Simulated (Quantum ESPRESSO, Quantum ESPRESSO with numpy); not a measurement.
# ZnS under biaxial strain, [111] free, part 3 of 3

How do the gap, the valleys and the masses of ZnS change in a film strained to its substrate, grown along [111]? The cell was relaxed beforehand at this level; its volume lies 2.0 % over that of the starting entry.

Quantum ESPRESSO 7.5; DFT PBE, scalar-relativistic, plane waves, GBRV ultrasoft pseudopotentials.

So far, gap (eV): step 4 (band edges, strain +0 %) 2.02; step 8 (strain 0.005) 1.96; step 10 (strain -0.01) 2.05; step 12 (strain 0.01) 1.91; step 14 (strain -0.015) 2.06.

The database entry behind the starting cell differs from later determinations by our own check (about 0.1 % short), so it need not match the best structure at ambient conditions.

## (16) Band edges, strain +1.5 %

bands.in reads:

```
 &control
  verbosity = 'high'
    calculation='bands',
    prefix='x',
    outdir='./tmp',
    pseudo_dir='./pseudo',
 /
 &system
  nbnd = 21
    ibrav=0,
    nat=2,
    ntyp=2,
    ecutwfc=45.0,
    ecutrho=270.0,
    occupations='smearing',
    smearing='gaussian',
    degauss=0.001,
 /
 &electrons
  diago_full_acc = .true.
  diago_thr_init = 1.0d-9
    conv_thr=1.0d-10,
    mixing_beta=0.7,
    electron_maxstep=100,
 /
 ATOMIC_SPECIES
 Zn     65.3800  Zn.upf
 S      32.0600  S.upf
CELL_PARAMETERS angstrom
    -0.043561875    2.716827467    2.716827467
     2.716827467   -0.043561875    2.716827467
     2.716827467    2.716827467   -0.043561875
ATOMIC_POSITIONS crystal
 Zn     0.748698060   0.748698060   0.748698060
 S      0.001301940   0.001301940   0.001301940
K_POINTS crystal
 106
   0.000000000  0.000000000  0.000000000 1
  -0.000055465  0.003459172  0.003459172 1
   0.003459172 -0.000055465  0.003459172 1
   0.003459172  0.003459172 -0.000055465 1
   0.002406785  0.002406785  0.004892008 1
  -0.002485224  0.002485224  0.000000000 1
   0.002406785  0.004892008  0.002406785 1
  -0.002485224  0.000000000  0.002485224 1
      [... 98 more points cut here ...]
```

Started as:

```bash
$ OMP_NUM_THREADS=1 mpirun -n 4 pw.x -nk 4 -in bands.in > bands.out
```

Output:

```text
[banner, memory and clock lines left out]
Program PWSCF v.7.5

     Atomic positions and unit cell read from directory:
     ./tmp/x.save/

     Message from routine setup:
     using ibrav=0 with symmetry is DISCOURAGED, use correct ibrav instead

     G-vector sticks info

     bravais-lattice index     =            0
     lattice parameter (alat)  =       7.2611  a.u.
     unit-cell volume          =     277.1619 (a.u.)^3
     number of atoms/cell      =            2
     number of atomic types    =            2
     number of electrons       =        26.00
[...]
12.8119  17.7878  17.7900  17.8560  20.5887

          k =-0.0000 0.0049-0.0000 (  1413 PWs)   bands (ev):

[...]
12.8119  17.7878  17.7900  17.8560  20.5887

          k =-0.0000-0.0000 0.0049 (  1413 PWs)   bands (ev):

[...]
12.8119  17.7878  17.7900  17.8560  20.5886

     [... levels at further points cut ...]
          k = 0.0106-0.0106-0.0106 (  1419 PWs)   bands (ev):

  -118.5842 -72.7541 -72.7536 -72.7536  -6.6690   0.0132   0.0135   0.0238
     0.4691   0.4692   6.1424   6.1628   6.2696   8.1459  12.4984  12.5045
    12.8143  17.7766  17.7769  17.8714  20.5735

     XML data file, pseudopotentials, collected wavefunctions
```

It took 6.7 s on 4 MPI ranks of Arm Neoverse V2, shared host; peak memory 0.13 GiB; 26 s of CPU time.

Principal masses from central differences at 0.008 and 0.03 1/Å; none where several bands meet, where no mass tensor could be fitted or where the gap at the point is too small for a parabola; 0.04 and 0.08 1/Å away from Γ, extrapolated to zero step, since the plane-wave count jumps with k. Band extrema:

| band | point | k1 | k2 | k3 | valleys in the zone | degeneracy | E - E_VBM (eV) | direct gap there (eV) | m1 (m_e) | m2 (m_e) | m3 (m_e) | DOS mass of one valley (m_e) | conductivity mass (m_e) | non-parabolicity (1/eV) |
| --- | --- | --- | --- | --- | --- | --- | --- | --- | --- | --- | --- | --- | --- | --- |
| conduction | Γ | 0 | 0 | 0 | 1 | 1 | 1.851 | 1.851 | 0.159 | 0.159 | 0.172 | 0.163 | 0.163 | - |
| valence | Γ | 0 | 0 | 0 | 1 | 1 | 0 | 1.851 | 0.146 | 1.76 | 1.76 | 0.768 | 0.376 | - |

The gap is 1.851 eV, -170 meV against the first member of the series.

## (17) Cell, strain -2 %

The cell differs from the one that the last finished run ended in (a 3.842 → 3.852 Å, b 3.842 → 3.852 Å, c 3.842 → 3.852 Å, α 61.1 → 58.6°, β 61.1 → 58.6°, γ 61.1 → 58.6°).

relax.in reads:

```
 &control
    calculation='relax',
    prefix='x',
    outdir='./tmp',
    pseudo_dir='./pseudo',
    tprnfor=.true.,
    tstress=.true.,
    forc_conv_thr=1.5d-04,
    etot_conv_thr=1.0d-06,
    nstep=40,
 /
 &system
    ibrav=0,
    nat=2,
    ntyp=2,
    ecutwfc=45.0,
    ecutrho=270.0,
    occupations='smearing',
    smearing='gaussian',
    degauss=0.001,
 /
 &electrons
    conv_thr=1.0d-10,
    mixing_beta=0.7,
    electron_maxstep=100,
 /
 &ions
 /
ATOMIC_SPECIES
 Zn     65.3800  Zn.upf
 S      32.0600  S.upf
CELL_PARAMETERS angstrom
     0.058348416    2.723551919    2.723551919
     2.723551919    0.058348416    2.723551919
     2.723551919    2.723551919    0.058348416
ATOMIC_POSITIONS crystal
 Zn     0.750000000   0.750000000   0.750000000
 S      0.000000000   0.000000000   0.000000000
K_POINTS automatic
 8 8 8 0 0 0
```

Started as:

```bash
$ OMP_NUM_THREADS=1 mpirun -n 4 pw.x -nk 4 -in relax.in > relax.out
```

Output:

```text
[banner, memory and clock lines left out]
Program PWSCF v.7.5

     Message from routine setup:
     using ibrav=0 with symmetry is DISCOURAGED, use correct ibrav instead

     G-vector sticks info

     bravais-lattice index     =            0
     lattice parameter (alat)  =       7.2795  a.u.
     unit-cell volume          =     263.9067 (a.u.)^3
     number of atoms/cell      =            2
     number of atomic types    =            2
[...]
bfgs converged in   6 scf cycles and   5 bfgs steps
     (criteria: energy <  1.0E-06 Ry, force <  1.5E-04 Ry/Bohr)

     End of BFGS Geometry Optimization

     Final energy             =    -485.7697715732 Ry

     File ./tmp/x.bfgs deleted, as requested
Begin final coordinates

ATOMIC_POSITIONS (crystal)
Zn               0.7519426241        0.7519426241        0.7519426241
S               -0.0019426241       -0.0019426241       -0.0019426241
End final coordinates

     XML data file, charge density, pseudopotentials, collected wavefunctions
[key lines of the parts left out:]
!    total energy              =    -485.76977157 Ry
the Fermi energy is     8.2554 ev
convergence has been achieved in   5 iterations
```

The job ended after 27 s (4 MPI ranks; peak memory 0.13 GiB; 1.8 min of CPU time).

With a free strain of +1.22 %, built into this cell, the stress on the free axis is gone.

## (18) Band edges, strain -2 %

bands.in reads:

```
 &control
  verbosity = 'high'
    calculation='bands',
    prefix='x',
    outdir='./tmp',
    pseudo_dir='./pseudo',
 /
 &system
  nbnd = 21
    ibrav=0,
    nat=2,
    ntyp=2,
    ecutwfc=45.0,
    ecutrho=270.0,
    occupations='smearing',
    smearing='gaussian',
    degauss=0.001,
 /
 &electrons
  diago_full_acc = .true.
  diago_thr_init = 1.0d-9
    conv_thr=1.0d-10,
    mixing_beta=0.7,
    electron_maxstep=100,
 /
 ATOMIC_SPECIES
 Zn     65.3800  Zn.upf
 S      32.0600  S.upf
CELL_PARAMETERS angstrom
     0.058348416    2.723551919    2.723551919
     2.723551919    0.058348416    2.723551919
     2.723551919    2.723551919    0.058348416
ATOMIC_POSITIONS crystal
 Zn     0.751942624   0.751942624   0.751942624
 S     -0.001942624  -0.001942624  -0.001942624
K_POINTS crystal
 106
   0.000000000  0.000000000  0.000000000 1
   0.000074292  0.003467734  0.003467734 1
   0.003467734  0.000074292  0.003467734 1
   0.003467734  0.003467734  0.000074292 1
   0.002504590  0.002504590  0.004904116 1
  -0.002399526  0.002399526  0.000000000 1
   0.002504590  0.004904116  0.002504590 1
  -0.002399526  0.000000000  0.002399526 1
      [... 98 more points cut here ...]
```

Started as:

```bash
$ OMP_NUM_THREADS=1 mpirun -n 4 pw.x -nk 4 -in bands.in > bands.out
```

Output:

```text
[banner, memory and clock lines left out]
Program PWSCF v.7.5

     Atomic positions and unit cell read from directory:
     ./tmp/x.save/

     Message from routine setup:
     using ibrav=0 with symmetry is DISCOURAGED, use correct ibrav instead

     G-vector sticks info

     bravais-lattice index     =            0
     lattice parameter (alat)  =       7.2795  a.u.
     unit-cell volume          =     263.9067 (a.u.)^3
     number of atoms/cell      =            2
     number of atomic types    =            2
     number of electrons       =        26.00
[...]
13.3845  18.5115  18.5137  18.8050  21.3932

          k = 0.0000 0.0049 0.0000 (  1369 PWs)   bands (ev):

[...]
13.3845  18.5115  18.5137  18.8050  21.3932

          k = 0.0000 0.0000 0.0049 (  1369 PWs)   bands (ev):

[...]
13.3845  18.5115  18.5137  18.8050  21.3932

     [... levels at further points cut ...]
          k = 0.0106-0.0106-0.0106 (  1366 PWs)   bands (ev):

  -118.0285 -72.1978 -72.1978 -72.1967  -6.3306   0.4900   0.5143   0.5146
     1.0152   1.0153   6.7435   6.9142   6.9322   9.0118  12.9937  13.3804
    13.3878  18.4988  18.5013  18.8202  21.4086

     XML data file, pseudopotentials, collected wavefunctions
```

It took 6.2 s on 4 MPI ranks; peak memory 0.13 GiB.

Principal masses from central differences at 0.008 and 0.03 1/Å; none where several bands meet, where no mass tensor could be fitted or where the gap at the point is too small for a parabola; 0.04 and 0.08 1/Å away from Γ, extrapolated to zero step, since the plane-wave count jumps with k. Band extrema:

| band | point | k1 | k2 | k3 | valleys in the zone | degeneracy | E - E_VBM (eV) | direct gap there (eV) | m1 (m_e) | m2 (m_e) | m3 (m_e) | DOS mass of one valley (m_e) | conductivity mass (m_e) | non-parabolicity (1/eV) |
| --- | --- | --- | --- | --- | --- | --- | --- | --- | --- | --- | --- | --- | --- | --- |
| conduction | Γ | 0 | 0 | 0 | 1 | 1 | 2.058 | 2.058 | 0.156 | 0.182 | 0.182 | 0.173 | 0.172 | - |
| valence | Γ | 0 | 0 | 0 | 1 | 2 | 0 | 2.058 | - | - | - | - | - | - |

The gap is 2.058 eV, +37 meV against the first member of the series.

## (19) Cell, strain +2 %

The cell differs from the one that the last finished run ended in (a 3.852 → 3.842 Å, b 3.852 → 3.842 Å, c 3.852 → 3.842 Å, α 58.6 → 61.4°, β 58.6 → 61.4°, γ 58.6 → 61.4°).

relax.in, as its differences from that of step 17:

```diff
@@ -32,5 +32,5 @@
 CELL_PARAMETERS angstrom
-     0.058348416    2.723551919    2.723551919
-     2.723551919    0.058348416    2.723551919
-     2.723551919    2.723551919    0.058348416
+    -0.057889106    2.716098213    2.716098213
+     2.716098213   -0.057889106    2.716098213
+     2.716098213    2.716098213   -0.057889106
 ATOMIC_POSITIONS crystal
```

Started as:

```bash
$ OMP_NUM_THREADS=1 mpirun -n 4 pw.x -nk 4 -in relax.in > relax.out
```

Output:

```text
[banner, memory and clock lines left out]
Program PWSCF v.7.5

     Message from routine setup:
     using ibrav=0 with symmetry is DISCOURAGED, use correct ibrav instead

     G-vector sticks info

     bravais-lattice index     =            0
     lattice parameter (alat)  =       7.2595  a.u.
     unit-cell volume          =     279.0796 (a.u.)^3
     number of atoms/cell      =            2
     number of atomic types    =            2
[...]
bfgs converged in   6 scf cycles and   5 bfgs steps
     (criteria: energy <  1.0E-06 Ry, force <  1.5E-04 Ry/Bohr)

     End of BFGS Geometry Optimization

     Final energy             =    -485.7701435752 Ry

     File ./tmp/x.bfgs deleted, as requested
Begin final coordinates

ATOMIC_POSITIONS (crystal)
Zn               0.7482938415        0.7482938415        0.7482938415
S                0.0017061585        0.0017061585        0.0017061585
End final coordinates

     XML data file, charge density, pseudopotentials, collected wavefunctions
[key lines of the parts left out:]
!    total energy              =    -485.77014358 Ry
the Fermi energy is     7.1716 ev
convergence has been achieved in   5 iterations
```

Elapsed: 28 s, on 4 MPI ranks; peak memory 0.13 GiB.

With a free strain of -1.19 %, built into this cell, the stress on the free axis is gone.

## (20) Band edges, strain +2 %

bands.in reads:

```
 &control
  verbosity = 'high'
    calculation='bands',
    prefix='x',
    outdir='./tmp',
    pseudo_dir='./pseudo',
 /
 &system
  nbnd = 21
    ibrav=0,
    nat=2,
    ntyp=2,
    ecutwfc=45.0,
    ecutrho=270.0,
    occupations='smearing',
    smearing='gaussian',
    degauss=0.001,
 /
 &electrons
  diago_full_acc = .true.
  diago_thr_init = 1.0d-9
    conv_thr=1.0d-10,
    mixing_beta=0.7,
    electron_maxstep=100,
 /
 ATOMIC_SPECIES
 Zn     65.3800  Zn.upf
 S      32.0600  S.upf
CELL_PARAMETERS angstrom
    -0.057889106    2.716098213    2.716098213
     2.716098213   -0.057889106    2.716098213
     2.716098213    2.716098213   -0.057889106
ATOMIC_POSITIONS crystal
 Zn     0.748293842   0.748293842   0.748293842
 S      0.001706158   0.001706158   0.001706158
K_POINTS crystal
 106
   0.000000000  0.000000000  0.000000000 1
  -0.000073707  0.003458244  0.003458244 1
   0.003458244 -0.000073707  0.003458244 1
   0.003458244  0.003458244 -0.000073707 1
   0.002393229  0.002393229  0.004890695 1
  -0.002497466  0.002497466  0.000000000 1
   0.002393229  0.004890695  0.002393229 1
  -0.002497466  0.000000000  0.002497466 1
      [... 98 more points cut here ...]
```

Started as:

```bash
$ OMP_NUM_THREADS=1 mpirun -n 4 pw.x -nk 4 -in bands.in > bands.out
```

Output:

```text
[banner, memory and clock lines left out]
Program PWSCF v.7.5

     Atomic positions and unit cell read from directory:
     ./tmp/x.save/

     Message from routine setup:
     using ibrav=0 with symmetry is DISCOURAGED, use correct ibrav instead

     G-vector sticks info

     bravais-lattice index     =            0
     lattice parameter (alat)  =       7.2595  a.u.
     unit-cell volume          =     279.0796 (a.u.)^3
     number of atoms/cell      =            2
     number of atomic types    =            2
     number of electrons       =        26.00
[...]
12.7987  17.6910  17.6934  17.7292  20.4661

          k =-0.0000 0.0049-0.0000 (  1423 PWs)   bands (ev):

[...]
12.7987  17.6910  17.6934  17.7292  20.4661

          k =-0.0000-0.0000 0.0049 (  1423 PWs)   bands (ev):

[...]
12.7987  17.6910  17.6934  17.7292  20.4661

     [... levels at further points cut ...]
          k = 0.0106-0.0106-0.0106 (  1426 PWs)   bands (ev):

  -118.6615 -72.8316 -72.8310 -72.8310  -6.7146  -0.0550  -0.0548  -0.0423
     0.3932   0.3932   6.0403   6.0609   6.1980   8.0194  12.3814  12.3873
    12.8008  17.6786  17.6799  17.7463  20.4514

     XML data file, pseudopotentials, collected wavefunctions
```

The job ended after 6.5 s (4 MPI ranks; peak memory 0.13 GiB).

Principal masses from central differences at 0.008 and 0.03 1/Å; none where several bands meet, where no mass tensor could be fitted or where the gap at the point is too small for a parabola; 0.04 and 0.08 1/Å away from Γ, extrapolated to zero step, since the plane-wave count jumps with k. Band extrema:

| band | point | k1 | k2 | k3 | valleys in the zone | degeneracy | E - E_VBM (eV) | direct gap there (eV) | m1 (m_e) | m2 (m_e) | m3 (m_e) | DOS mass of one valley (m_e) | conductivity mass (m_e) | non-parabolicity (1/eV) |
| --- | --- | --- | --- | --- | --- | --- | --- | --- | --- | --- | --- | --- | --- | --- |
| conduction | Γ | 0 | 0 | 0 | 1 | 1 | 1.796 | 1.796 | 0.156 | 0.156 | 0.173 | 0.162 | 0.161 | - |
| valence | Γ | 0 | 0 | 0 | 1 | 1 | 0 | 1.796 | 0.147 | 1.81 | 1.81 | 0.784 | 0.38 | - |

The gap is 1.796 eV, -225 meV against the first member of the series.

## (21) The series

This step: DFT PBE, scalar-relativistic, plane waves, GBRV ultrasoft pseudopotentials (Quantum ESPRESSO with numpy post-processing).

In-plane strain imposed, axis 111 free. Series, by row:

| imposed strain | strain of the first free axis | strain of the second free axis | pressure (GPa) | volume (Å³/atom) | gap (eV) | VBM | CBM | electron conductivity mass (m_e) | hole conductivity mass (m_e) | next valence level below the top (eV) |
| --- | --- | --- | --- | --- | --- | --- | --- | --- | --- | --- |
| -0.02 | 0.01218 | - | 2.06 | 19.55 | 2.058 | Γ | Γ | 0.172 | 0.825 | - |
| -0.015 | 0.00903 | - | 1.52 | 19.69 | 2.055 | Γ | Γ | 0.171 | 0.852 | - |
| -0.01 | 0.00592 | - | 0.99 | 19.83 | 2.048 | Γ | Γ | 0.17 | 0.884 | 0.0863 |
| -0.005 | 0.00283 | - | 0.48 | 19.97 | 2.037 | Γ | Γ | 0.169 | 0.903 | 0.041 |
| 0 | -1.80e-4 | - | -0.03 | 20.11 | 2.021 | Γ | Γ | 0.167 | 0.913 | - |
| 0.005 | -0.00316 | - | -0.5 | 20.25 | 1.964 | Γ | Γ | 0.166 | - | 0.0398 |
| 0.01 | -0.00612 | - | -0.97 | 20.39 | 1.907 | Γ | Γ | 0.164 | 0.376 | 0.0758 |
| 0.015 | -0.00903 | - | -1.42 | 20.54 | 1.851 | Γ | Γ | 0.163 | 0.376 | 0.1087 |
| 0.02 | -0.01193 | - | -1.85 | 20.68 | 1.796 | Γ | Γ | 0.161 | 0.38 | - |

## (22) Outcome

```yaml
strain_minus_2: gap 2.058 eV, electron conductivity mass 0.172 mₑ
strain_minus_1p5: gap 2.055 eV, electron conductivity mass 0.171 mₑ
strain_minus_1: gap 2.048 eV, electron conductivity mass 0.17 mₑ
strain_minus_0p5: gap 2.037 eV, electron conductivity mass 0.169 mₑ
strain_plus_0: gap 2.021 eV, electron conductivity mass 0.167 mₑ
strain_plus_0p5: gap 1.964 eV, electron conductivity mass 0.166 mₑ
strain_plus_1: gap 1.907 eV, electron conductivity mass 0.164 mₑ
strain_plus_1p5: gap 1.851 eV, electron conductivity mass 0.163 mₑ
strain_plus_2: gap 1.796 eV, electron conductivity mass 0.161 mₑ
```

In words: Under compression the gap changes by +19 meV for each per cent of compression (line through 5 points, worst residual 4 meV). Under tension the gap changes by -113 meV for each per cent of tension (line through 5 points, worst residual 1 meV). At small strain the free axis responds with -0.60 times the imposed strain. The strain splits the valence top: the next level lies 86 meV below it at -1 % and 76 meV below it at +1 %. Without spin–orbit coupling, spacings that are not well above its splitting, and the hole masses, are not those of the real crystal. The structure type is kept, and no dislocations or phase changes relieve the strain. Valleys keep the names that they have in the unstrained crystal. Masses in the series are curvatures where the edge is a single band and thermal averages where it is degenerate or crowded, so they are not all alike in kind. Semilocal functionals usually give gaps that are too small, and light masses that are too light along with them.

[Launcher and loader lines and one remark on files are left out of these logs.]

[Logs are printed without paths, hosts, clocks, repeated set-up lines and the standing remarks that a program may print on its own settings, such as how far it seeks lower states.]

[Hosts, paths, dates, database ids (printed as entryN), source tags and the programs' standing remarks are cut or masked in the printed files.]
